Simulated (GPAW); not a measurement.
## GdBi: which magnetic order is lowest

Aim: find out whether GdBi carries moments, and which collinear order costs least.

Program: GPAW 26.7.0. Level of theory: PBE with U = 6 eV on Gd f; plane waves with GPAW's PAW setups, scalar-relativistic. Results are calculated unless marked as measured.

### 1. The structure

The structure is cubic, space group Fm-3m (No. 225). Conventional cell: a = 6.388 Å, b = 6.388 Å, c = 6.388 Å, α = 90.00°, β = 90.00°, γ = 90.00°. Nearest to Gd lie 6 Bi at 3.19 Å. Bi has 6 Gd at 3.19 Å nearest. Farther neighbours are not listed.

The cell comes from a database of computed structures and need not be the stable phase.

### 2. Start 1: ferro +

Parallel moments need no larger cell; this start tests for a ferromagnetic state only. A Hubbard U of customary size acts on the open shell; it was not fitted to this crystal.

order1.py

```python
import json
import numpy as np
from ase import Atoms
from ase.parallel import paropen, parprint
from gpaw import GPAW

atoms = Atoms(['Gd', 'Bi'],
    cell=[[0.0, 3.19414874, 3.19414874],
         [3.19414874, 0.0, 3.19414874],
         [3.19414874, 3.19414874, 0.0]],
    scaled_positions=[[0.0, 0.0, 0.0],
         [0.5, 0.5, 0.5]],
    pbc=True,
    magmoms=[7.0, 0.0])
atoms.calc = GPAW(mode={'name': 'pw', 'ecut': 700},
    xc='PBE',
    kpts={'size': (8, 8, 8), 'gamma': True},
    occupations={'name': 'fermi-dirac', 'width': 0.05},
    convergence={'density': 1e-05, 'energy': 1e-05},
    maxiter=200,
    setups={'Gd': ':f,6.0'},
    symmetry={'tolerance': 1e-4},
    txt='order1.txt')
e = atoms.get_potential_energy(force_consistent=True)
res = {'free_energy': e, 'energy_sigma0': atoms.get_potential_energy(), 'fermi_energy': atoms.calc.get_fermi_level()}
res['moments'] = atoms.get_magnetic_moments().tolist()
res['total'] = atoms.get_magnetic_moment()
parprint('site moments (muB):', np.round(res['moments'], 3))
parprint(f"total moment: {res['total']:.3f} muB")
parprint(f'free energy: {e:.6f} eV')
atoms.calc.write('order1.gpw')
with paropen('results.json', 'w') as f:
    json.dump(res, f)
```

Started as:

```console
$ OMP_NUM_THREADS=1 mpirun -n 4 gpaw python order1.py > order1.log
```

The program printed:

```text
site moments (muB): [ 6.963 -0.053]
total moment: 7.020 muB
free energy: -20.164136 eV

--- order1.txt ---
Input parameters:
  mode=PW(ecut=700),
  convergence={'density': 1e-05, 'energy': 1e-05},
  kpts=MonkhorstPack(size=(8, 8, 8), gamma=True),
  maxiter=200,
  occupations=Occupations(name='fermi-dirac', width=0.05),
  setups={'Gd': ':f,6.0'},
  symmetry=Symmetry(tolerance=0.0001),
  xc=XC(name='PBE')

Diagonalizing LCAO Hamiltonian
Converting LCAO to pw mode

                 Bi

       Gd

Atoms  # Å, Bohr magnetons
|   | symbol |        x |        y |        z |    initial magnetic moments |
|---|--------|----------|----------|----------|-----------------------------|
| 0 |     Gd | 0.000000 | 0.000000 | 0.000000 | ( 0.0000,  0.0000,  7.0000) |
| 1 |     Bi | 3.194149 | 3.194149 | 3.194149 | ( 0.0000,  0.0000,  0.0000) |

Unit cell  # Å
| periodic |        x |        y |        z |  lengths |    angles |
|----------|----------|----------|----------|----------|-----------|
|      yes | 0.000000 | 3.194149 | 3.194149 | 4.517208 | 60.000000 |
|      yes | 3.194149 | 0.000000 | 3.194149 | 4.517208 | 60.000000 |
|      yes | 3.194149 | 3.194149 | 0.000000 | 4.517208 | 60.000000 |

Number of symmetries: 48

BZ-sampling:
  Number of BZ points: 512
  Number of IBZ points: 29

  Monkhorst-Pack size: [8, 8, 8]
  Monkhorst-Pack shift: [0.0625, 0.0625, 0.0625]

K-points  # in reciprocal-cell coordinates
|     |                                coordinates |     weight |
|-----|--------------------------------------------|------------|
|   0 | (  0.00000000,   0.00000000,   0.00000000) | 0.00195312 |
|   1 | (  0.12500000,   0.12500000,   0.00000000) | 0.01171875 |
|   2 | (  0.12500000,   0.12500000,   0.12500000) | 0.01562500 |
|   3 | (  0.25000000,   0.12500000,   0.12500000) | 0.02343750 |
|   4 | (  0.25000000,   0.25000000,   0.00000000) | 0.01171875 |
|   5 | (  0.25000000,   0.25000000,   0.12500000) | 0.04687500 |
|   6 | (  0.25000000,   0.25000000,   0.25000000) | 0.01562500 |
|   7 | (  0.37500000,   0.25000000,  -0.37500000) | 0.04687500 |
|   8 | (  0.37500000,   0.25000000,   0.12500000) | 0.04687500 |
|   9 | (  0.37500000,   0.25000000,   0.25000000) | 0.04687500 |
| ... |                                            |            |
|  28 | (  0.50000000,   0.50000000,   0.50000000) | 0.00781250 |

Plane wave coefficients: 2764
Cutoff: 700.0 eV

Spin-components: 2 (collinear spins)
Bands:           28
Projectors:      14
Spin-degeneracy: 1
Datatype:        complex128

Parallelization:
  kpt:    4
  domain: 1
  band:   1

Density:
  Valence electrons: 33.0
  Components: 2
  Grid points: [28 28 28]
  Charge: 0.0  # |e|

Potential:
  Grid points: [28 28 28]

species:
  Gd:
    name:    Gadolinium
    Z:       64.0
    valence: 18
    core:    46
    charge:  0.0  # [|e|]
    Hubbard: {U: 6.0,  # eV
              l: 3,
              scale: True}
    compensation charges:
      type: gauss
      rc: 0.35  # [Å]
      lmax: 2
    cutoffs:
      filter: 1.17  # [Å]
      core: 1.83  # [Å]
    projectors
    | kind |    occ | energy [eV] | rcut [Å] |
    |------|--------|-------------|----------|
    |   5s |  2.000 |     -49.740 |    1.164 |
    |   6s |  2.000 |      -4.126 |    1.164 |
    |   5p |  6.000 |     -27.264 |    1.164 |
    |   6p |  0.000 |      -1.333 |    1.164 |
    |   5d |  1.000 |      -2.532 |    1.164 |
    |   4f |  7.000 |      -8.689 |    1.164 |
    |    d |        |      24.679 |    1.164 |
    |    f |        |      18.522 |    1.164 |

    Using partial waves for Gd as LCAO basis

  Bi:
    name:    Bismuth
    Z:       83.0
    valence: 15
    core:    68
    charge:  0.0  # [|e|]
    compensation charges:
      type: gauss
      rc: 0.38  # [Å]
      lmax: 2
    cutoffs:
      filter: 2.23  # [Å]
      core: 2.33  # [Å]
    projectors
    | kind |    occ | energy [eV] | rcut [Å] |
    |------|--------|-------------|----------|
    |   6s |  2.000 |     -14.385 |    1.286 |
    |   6p |  3.000 |      -4.580 |    1.275 |
    |   5d | 10.000 |     -27.119 |    1.349 |
    |    s |        |      12.827 |    1.286 |
    |    p |        |      22.631 |    1.275 |
    |    d |        |       0.093 |    1.349 |

    Using partial waves for Bi as LCAO basis

Reference energy: -891549.956878  # eV

eigensolver:
  PPCG
  Converge bands: occupied
  niter=2

density mixing:
  MSR1-Mixer
  Pratt-step length: 0.05
  Maximum mixing coefficient: 0.75
  Old densities: 10
  SVD Regularization: 0.005
  Good broyden scale: 1.0
  Trust region scale: 1.0
  Backstep threshold: 4.0
  History deletion threshold: 6.0
  Fourier metric: weight=20.0, sigma=0.015

occupation numbers:
  Fermi-Dirac:
    width: 0.0500  # eV

poisson solver:
  ecut: 5600.0  # eV

xc functional:
  name: PBE with 2 nearest neighbor stencil

convergence criteria:
- Maximum integral of absolute [dens]ity change: 1e-05 electrons / valence electron
- Maximum [total energy] change in last 3 cyles: 1e-05 eV / valence electron
- Maximum integral of absolute [eigenst]ate change: 4e-08 eV^2 / valence electron
maximum number of iterations: 200

SCF iterations
|iter     |      energy | eigst |  dens |  magmom |
|---------|-------------|-------|-------|---------|
|iter:   1|       0s |  -25.192825 | -0.22 |       |  +6.9981|
|iter:   2|       2s |  -23.589883 | -1.48 | -1.04 |  +6.9962|
|iter:   3|       3s |  -20.679958 | -0.70 | -1.08 |  +7.0197|
|iter:   4|       5s |  -20.137662 | -1.12 | -1.32 |  +7.0367|
|iter:   5|       7s |  -20.168208 | -2.12 | -1.65 |  +7.0405|
|iter:   6|       8s |  -20.162827 | -3.28 | -1.93 |  +7.0305|
|iter:   7|      10s |  -20.162263 | -3.75 | -2.28 |  +7.0213|
|iter:   8|      11s |  -20.162270 | -5.27 | -3.22 |  +7.0205|
|iter:   9|      13s |  -20.162287c| -5.91 | -3.42 |  +7.0196|
|iter:  10|      15s |  -20.162288c| -7.46c| -4.13 |  +7.0196|
|iter:  11|      16s |  -20.162288c| -7.50c| -4.56 |  +7.0196|
|iter:  12|      16s |  -20.162289c| -7.74c| -4.93 |  +7.0196|
|iter:  13|      17s |  -20.162289c| -8.77c| -5.52c|  +7.0196|

Converged in 13 steps
Energy contributions relative to reference atoms: (reference = -891549.956878)

Energy contributions:
  Kinetic:          53.765654
  Coulomb:         -48.140918
  Zero:             -2.015934
  External:          0.000000
  Xc:              -23.769244
  Entropy:          -0.003695
  Spinorbit:         0.000000
  ----------------------------
  Free energy:     -20.164136
  Extrapolated:    -20.162289

dipole moment: (-35.677299, -35.677299, -35.677299)  # |e|*Ang

Total magnetic moment: (0.000000, 0.000000, 7.019573)

Local magnetic moments
|        x |        y |         z |
|----------|----------|-----------|
| 0.000000 | 0.000000 |  6.962653 |  # Gd   0
| 0.000000 | 0.000000 | -0.053097 |  # Bi   1

Fermi level: 7.738
Eigenvalues  # (at kpt = [0.000, 0.000, 0.000])
| band index |      eig [eV] | occ [0-1] |      eig [eV] | occ [0-1] |
|------------|---------------|-----------|---------------|-----------|
|          0 |       -38.137 |     1.000 |       -34.979 |     1.000 |
|        ... |               |           |               |           |
|          6 |       -14.341 |     1.000 |       -13.149 |     1.000 |
|          7 |       -14.341 |     1.000 |       -13.149 |     1.000 |
|          8 |       -14.341 |     1.000 |       -13.149 |     1.000 |
|          9 |        -3.208 |     1.000 |        -3.212 |     1.000 |
|         10 |        -0.567 |     1.000 |         8.272 |     0.000 |
|         11 |        -0.558 |     1.000 |         8.272 |     0.000 |
|         12 |        -0.558 |     1.000 |         8.272 |     0.000 |
|         13 |        -0.558 |     1.000 |         9.133 |     0.000 |
|         14 |        -0.540 |     1.000 |         9.133 |     0.000 |
|         15 |        -0.540 |     1.000 |         9.133 |     0.000 |
|         16 |        -0.540 |     1.000 |         9.917 |     0.000 |
|         17 |         8.540 |     0.000 |         9.917 |     0.000 |
|         18 |         8.540 |     0.000 |        10.238 |     0.000 |
|         19 |         8.540 |     0.000 |        10.487 |     0.000 |
|         20 |         8.635 |     0.000 |        10.767 |     0.000 |
|        ... |               |           |               |           |
|         27 |        18.531 |     0.000 |        19.064 |     0.000 |

No gap
No difference between direct/indirect transitions
```

Run time: 24 s. Hardware: 4 MPI ranks of Intel Xeon Platinum 8559C (Emerald Rapids), shared host; peak memory 1 GiB; 96 s of CPU time.

Read from the output:

| Item | Value |
| --- | --- |
| magnetization | 7.020 μB |
| final state | ferromagnetic |
| largest moment | 6.963 μB |

After 13 cycles the largest moment stands at 6.96 μB.

### 3. Run 2 (antiferro q=(0,1/2,1/2) +-)

Reversing part of the moments tests the sign of the couplings between them.

The cell is doubled to 4 atoms to hold this order. Its mesh is chosen so that both cells sample the same points.

order2.py

```python
import json
import numpy as np
from ase import Atoms
from ase.parallel import paropen, parprint
from gpaw import GPAW

atoms = Atoms(['Gd', 'Gd', 'Bi', 'Bi'],
    cell=[[0.0, 3.19414874, 3.19414874],
         [6.38829749, 0.0, 6.38829749],
         [6.38829749, 3.19414874, 3.19414874]],
    scaled_positions=[[0.0, 0.0, 0.0],
         [0.0, 0.5, 0.0],
         [0.5, 0.0, 0.5],
         [0.5, 0.5, 0.5]],
    pbc=True,
    magmoms=[7.0, -7.0, 0.0, 0.0])
atoms.calc = GPAW(mode={'name': 'pw', 'ecut': 700},
    xc='PBE',
    kpts={'size': (8, 4, 8), 'gamma': True},
    occupations={'name': 'fermi-dirac', 'width': 0.05},
    convergence={'density': 1e-05, 'energy': 1e-05},
    maxiter=200,
    setups={'Gd': ':f,6.0'},
    symmetry={'tolerance': 1e-4},
    txt='order2.txt')
e = atoms.get_potential_energy(force_consistent=True)
res = {'free_energy': e, 'energy_sigma0': atoms.get_potential_energy(), 'fermi_energy': atoms.calc.get_fermi_level()}
res['moments'] = atoms.get_magnetic_moments().tolist()
res['total'] = atoms.get_magnetic_moment()
parprint('site moments (muB):', np.round(res['moments'], 3))
parprint(f"total moment: {res['total']:.3f} muB")
parprint(f'free energy: {e:.6f} eV')
atoms.calc.write('order2.gpw')
with paropen('results.json', 'w') as f:
    json.dump(res, f)
```

Started as:

```console
$ OMP_NUM_THREADS=1 mpirun -n 4 gpaw python order2.py > order2.log
```

The program printed:

```text
UserWarning: The angles between your unit-cell vectors are 30.0, 54.7 and 60.0 degrees.  Results may be wrong!  Please Niggli-reduce your unit-cell so that the angles are closer to 90 degrees:

  from ase.build import niggli_reduce
  niggli_reduce(atoms)

UserWarning: The angles between your unit-cell vectors are 30.0, 54.7 and 60.0 degrees.  Results may be wrong!  Please Niggli-reduce your unit-cell so that the angles are closer to 90 degrees:

  from ase.build import niggli_reduce
  niggli_reduce(atoms)

UserWarning: The angles between your unit-cell vectors are 30.0, 54.7 and 60.0 degrees.  Results may be wrong!  Please Niggli-reduce your unit-cell so that the angles are closer to 90 degrees:

  from ase.build import niggli_reduce
  niggli_reduce(atoms)

UserWarning: The angles between your unit-cell vectors are 30.0, 54.7 and 60.0 degrees.  Results may be wrong!  Please Niggli-reduce your unit-cell so that the angles are closer to 90 degrees:

  from ase.build import niggli_reduce
  niggli_reduce(atoms)

UserWarning: Initial realspace grid (28,56,48) inconsistent with symmetries.
UserWarning: Initial realspace grid (28,56,48) inconsistent with symmetries.
UserWarning: Initial realspace grid (28,56,48) inconsistent with symmetries.
UserWarning: Initial realspace grid (28,56,48) inconsistent with symmetries.
UserWarning: Using symmetrized grid: (56,56,56).

UserWarning: Using symmetrized grid: (56,56,56).

UserWarning: Using symmetrized grid: (56,56,56).

UserWarning: Using symmetrized grid: (56,56,56).

site moments (muB): [ 6.977 -6.977  0.021 -0.021]
total moment: -0.000 muB
free energy: -40.338778 eV

--- order2.txt ---
Input parameters:
  mode=PW(ecut=700),
  convergence={'density': 1e-05, 'energy': 1e-05},
  kpts=MonkhorstPack(size=(8, 4, 8), gamma=True),
  maxiter=200,
  occupations=Occupations(name='fermi-dirac', width=0.05),
  setups={'Gd': ':f,6.0'},
  symmetry=Symmetry(tolerance=0.0001),
  xc=XC(name='PBE')

Diagonalizing LCAO Hamiltonian
Converting LCAO to pw mode

                         Bi

                 Bi
               Gd

       Gd

Atoms  # Å, Bohr magnetons
|   | symbol |        x |        y |        z |    initial magnetic moments |
|---|--------|----------|----------|----------|-----------------------------|
| 0 |     Gd | 0.000000 | 0.000000 | 0.000000 | ( 0.0000,  0.0000,  7.0000) |
| 1 |     Gd | 3.194149 | 0.000000 | 3.194149 | ( 0.0000,  0.0000, -7.0000) |
| 2 |     Bi | 3.194149 | 3.194149 | 3.194149 | ( 0.0000,  0.0000,  0.0000) |
| 3 |     Bi | 6.388297 | 3.194149 | 6.388297 | ( 0.0000,  0.0000,  0.0000) |

Unit cell  # Å
| periodic |        x |        y |        z |  lengths |    angles |
|----------|----------|----------|----------|----------|-----------|
|      yes | 0.000000 | 3.194149 | 3.194149 | 4.517208 | 30.000000 |
|      yes | 6.388297 | 0.000000 | 6.388297 | 9.034417 | 54.735610 |
|      yes | 6.388297 | 3.194149 | 3.194149 | 7.824035 | 60.000000 |

Number of symmetries: 4

BZ-sampling:
  Number of BZ points: 256
  Number of IBZ points: 78

  Monkhorst-Pack size: [8, 4, 8]
  Monkhorst-Pack shift: [0.0625, 0.125, 0.0625]

Plane wave coefficients: 5528
Cutoff: 700.0 eV

Spin-components: 2 (collinear spins)
Bands:           44
Projectors:      28
Spin-degeneracy: 1
Datatype:        complex128

Parallelization:
  kpt:    4
  domain: 1
  band:   1

Density:
  Valence electrons: 66.0
  Components: 2
  Grid points: [56 56 56]
  Charge: 0.0  # |e|

Potential:
  Grid points: [56 56 56]

[... setups left out ...]
Reference energy: -1783099.913756  # eV

eigensolver:
  PPCG
  Converge bands: occupied
  niter=2

density mixing:
  MSR1-Mixer
  Pratt-step length: 0.05
  Maximum mixing coefficient: 0.75
  Old densities: 10
  SVD Regularization: 0.005
  Good broyden scale: 1.0
  Trust region scale: 1.0
  Backstep threshold: 4.0
  History deletion threshold: 6.0
  Fourier metric: weight=20.0, sigma=0.015

occupation numbers:
  Fermi-Dirac:
    width: 0.0500  # eV

poisson solver:
  ecut: 5600.0  # eV

xc functional:
  name: PBE with 2 nearest neighbor stencil

convergence criteria:
- Maximum integral of absolute [dens]ity change: 1e-05 electrons / valence electron
- Maximum [total energy] change in last 3 cyles: 1e-05 eV / valence electron
- Maximum integral of absolute [eigenst]ate change: 4e-08 eV^2 / valence electron
maximum number of iterations: 200

SCF iterations
|iter     |      energy | eigst |  dens |  magmom |
|---------|-------------|-------|-------|---------|
|iter:   1|       0s |  -50.260434 | +1.21 |       |  +0.0000|
|iter:   2|      28s |  -47.344001 | -0.50 | -1.06 |  -0.0000|
|iter:   3|      56s |  -40.575072 | +0.14 | -1.10 |  +0.0000|
|iter:   4|      85s |  -40.282096 | -0.59 | -1.45 |  +0.0000|
|iter:   5|     114s |  -40.334679 | -1.47 | -1.77 |  +0.0000|
|iter:   6|     142s |  -40.335537 | -2.47 | -2.27 |  -0.0000|
|iter:   7|     170s |  -40.335918 | -3.33 | -2.83 |  +0.0000|
|iter:   8|     199s |  -40.336009c| -4.01 | -3.43 |  -0.0000|
|iter:   9|     227s |  -40.336023c| -4.63 | -3.79 |  +0.0000|
|iter:  10|     256s |  -40.336026c| -5.13 | -4.32 |  -0.0000|
|iter:  11|     285s |  -40.336027c| -5.58 | -4.74 |  +0.0000|
|iter:  12|     311s |  -40.336028c| -6.08 | -5.43c|  -0.0000|
|iter:  13|     334s |  -40.336028c| -6.51 | -5.70c|  +0.0000|
|iter:  14|     354s |  -40.336028c| -6.92 | -6.25c|  -0.0000|
|iter:  15|     372s |  -40.336028c| -7.25 | -6.43c|  -0.0000|
|iter:  16|     388s |  -40.336028c| -7.64c| -6.62c|  -0.0000|

Converged in 16 steps
Energy contributions relative to reference atoms: (reference = -1783099.913756)

Energy contributions:
  Kinetic:         107.203066
  Coulomb:         -95.972423
  Zero:             -4.022657
  External:          0.000000
  Xc:              -47.541264
  Entropy:          -0.005500
  Spinorbit:         0.000000
  ----------------------------
  Free energy:     -40.338778
  Extrapolated:    -40.336028

dipole moment: (-131.827207, -71.358479, -131.827207)  # |e|*Ang

Total magnetic moment: (0.000000, 0.000000, -0.000000)

Local magnetic moments
|        x |        y |         z |
|----------|----------|-----------|
| 0.000000 | 0.000000 |  6.977195 |  # Gd   0
| 0.000000 | 0.000000 | -6.977195 |  # Gd   1
| 0.000000 | 0.000000 |  0.020622 |  # Bi   2
| 0.000000 | 0.000000 | -0.020622 |  # Bi   3

Fermi level: 7.740
Eigenvalues  # (at kpt = [0.000, 0.000, 0.000])
| band index |      eig [eV] | occ [0-1] |      eig [eV] | occ [0-1] |
|------------|---------------|-----------|---------------|-----------|
|          0 |       -38.137 |     1.000 |       -38.137 |     1.000 |
|        ... |               |           |               |           |
|         23 |        -0.554 |     1.000 |        -0.554 |     1.000 |
|         24 |        -0.551 |     1.000 |        -0.551 |     1.000 |
|         25 |        -0.549 |     1.000 |        -0.549 |     1.000 |
|         26 |        -0.549 |     1.000 |        -0.549 |     1.000 |
|         27 |         5.115 |     1.000 |         5.115 |     1.000 |
|         28 |         7.136 |     1.000 |         7.136 |     1.000 |
|         29 |         7.136 |     1.000 |         7.136 |     1.000 |
|         30 |         7.329 |     1.000 |         7.329 |     1.000 |
|         31 |         8.438 |     0.000 |         8.438 |     0.000 |
|         32 |         8.439 |     0.000 |         8.439 |     0.000 |
|         33 |         8.439 |     0.000 |         8.439 |     0.000 |
|         34 |         8.778 |     0.000 |         8.778 |     0.000 |
|         35 |         8.778 |     0.000 |         8.778 |     0.000 |
|         36 |         8.882 |     0.000 |         8.882 |     0.000 |
|         37 |         9.398 |     0.000 |         9.398 |     0.000 |
|         38 |         9.490 |     0.000 |         9.490 |     0.000 |
|        ... |               |           |               |           |
|         43 |        11.278 |     0.000 |        11.278 |     0.000 |

No gap
No difference between direct/indirect transitions
```

Elapsed: 7.5 min, on 4 MPI ranks; peak memory 3.3 GiB.

The program warns that the cell vectors are strongly skewed. A reduced cell would be the safer input.

Spin moment in the augmentation sphere by atom:

| atom | spin moment in the augmentation sphere (μB) |
| --- | --- |
| Gd1 | 6.98 |
| Gd2 | -6.98 |
| Bi3 | 0.02 |
| Bi4 | -0.02 |

This step gave:

* magnetization: 0 μB
* final state: antiferromagnetic

It lies 5.25 meV a seeded atom under the first start, and its largest moment is 6.98 μB against 6.96 μB.

(Part 1 of 2 ends here.)

[Logs and program files are shortened in this print: banners, set-up blocks, solver, clock and traceback lines can be left out without a mark of their own.]

[Logs are printed without paths, hosts, clocks, repeated set-up lines and the standing remarks that a program may print on its own settings, such as how far it seeks lower states.]

[Hosts, paths, dates, database ids (printed as entryN), source tags and the programs' standing remarks are cut or masked in the printed files.]

[Where a cell is said to come from a database of computed structures, the database is the Materials Project.]
